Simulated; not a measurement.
# InAs (F-43m): free strain along [001] against strain, fitted and tested on a withheld row

The database entry behind the starting cell differs from later determinations by our own check (about 0.4 % short), so it need not match the best structure at ambient conditions.

System: InAs (F-43m), 1 As and 1 In in the cell. From the study “InAs (F-43m): modes against uniaxial strain along [110]”.

Method: DFT r2SCAN, scalar-relativistic, plane waves, PAW; PAW set soft_1. Settings shared by all rows: cutoff 500 eV, Gaussian occupations, smearing width 0.01 eV. The PAW files were made for PBE; the program adapts parts of them to the functional of the run, but their partial waves stay those of PBE, an approximation that was not tested in this session. Only the zone centre was solved, so an instability at another wavevector cannot show here. The k mesh is shifted off Γ, so the gap on the mesh misses a band edge that lies there. The shift also lowers the symmetry that the program can use, which splits degenerate modes slightly; labels are left out.

Stress is positive in compression; energies are extrapolated to zero smearing, and E0 is that at rest; the edges not held and the atoms are relaxed in each cell; all runs use 12×12×12 k points and Gaussian smearing of 0.01 eV.

Results; the value marked ? is withheld:

| strain (%) | free strain along [001] (%) |
| --- | --- |
| -4 | 2.075 |
| -3 | 1.564 |
| -2 | ? |
| -1 | 0.531 |
| 0 | 0.000 |
| 1 | -0.542 |
| 2 | -1.094 |
| 3 | -1.654 |
| 4 | -2.226 |

Q: What free strain along [001] should the row at strain = -2 % hold? Fit a suitable law to the other rows.

**Law.** A free edge answers a strain in proportion at first, so a cubic holds the ratio and its change. In symbols, y = c0 + c1 x + c2 x² + c3 x³, both in %, with free strain along [001] in %.

**Fit.** Least squares on 8 rows gives c0 = -0.0013365, c1 = -0.53578, c2 = -0.0046943 and c3 = -1.0851e-4.

| strain (%) | computed | fit | computed − fit |
| --- | --- | --- | --- |
| -4 | 2.075 | 2.0736 | 0.0014 |
| -3 | 1.564 | 1.5667 | -0.0027 |
| -1 | 0.531 | 0.5299 | 0.0011 |
| 0 | 0.000 | -0.0013 | 0.0013 |
| 1 | -0.542 | -0.5419 | -0.0001 |
| 2 | -1.094 | -1.0925 | -0.0015 |
| 3 | -1.654 | -1.6539 | -0.0001 |
| 4 | -2.226 | -2.2265 | 0.0005 |

At zero strain the ratio is −c1 = 0.536, the Poisson ratio for this pair of directions.

**Prediction.** At strain = -2 % the law predicts 1.0523 %. The computed value is 1.043 %, 0.0093 below the prediction (0.9 % of it). The row lies between fitted rows, so this is an interpolation. The miss is 6.9 times the rms residual of the fit, 0.0014.

Measured cost of this study's runs, whether or not they are used above (r2SCAN, InAs, 2 atoms, cutoff 500 eV), all on 4 threads of AMD EPYC 9B45 (Zen 5), shared host:

| run | k-mesh | runs | wall time |
| --- | --- | --- | --- |
| cell relaxation | 10×10×10 | 1 | 5.8 s |
| cell relaxation | 12×12×12 | 9 | 7.5 to 46 s each |
| DFPT phonons | 12×12×12 | 9 | 43 s to 2.3 min each |

[Hosts, paths, dates, database ids (printed as entryN), source tags and the programs' standing remarks are cut or masked in the printed files.]
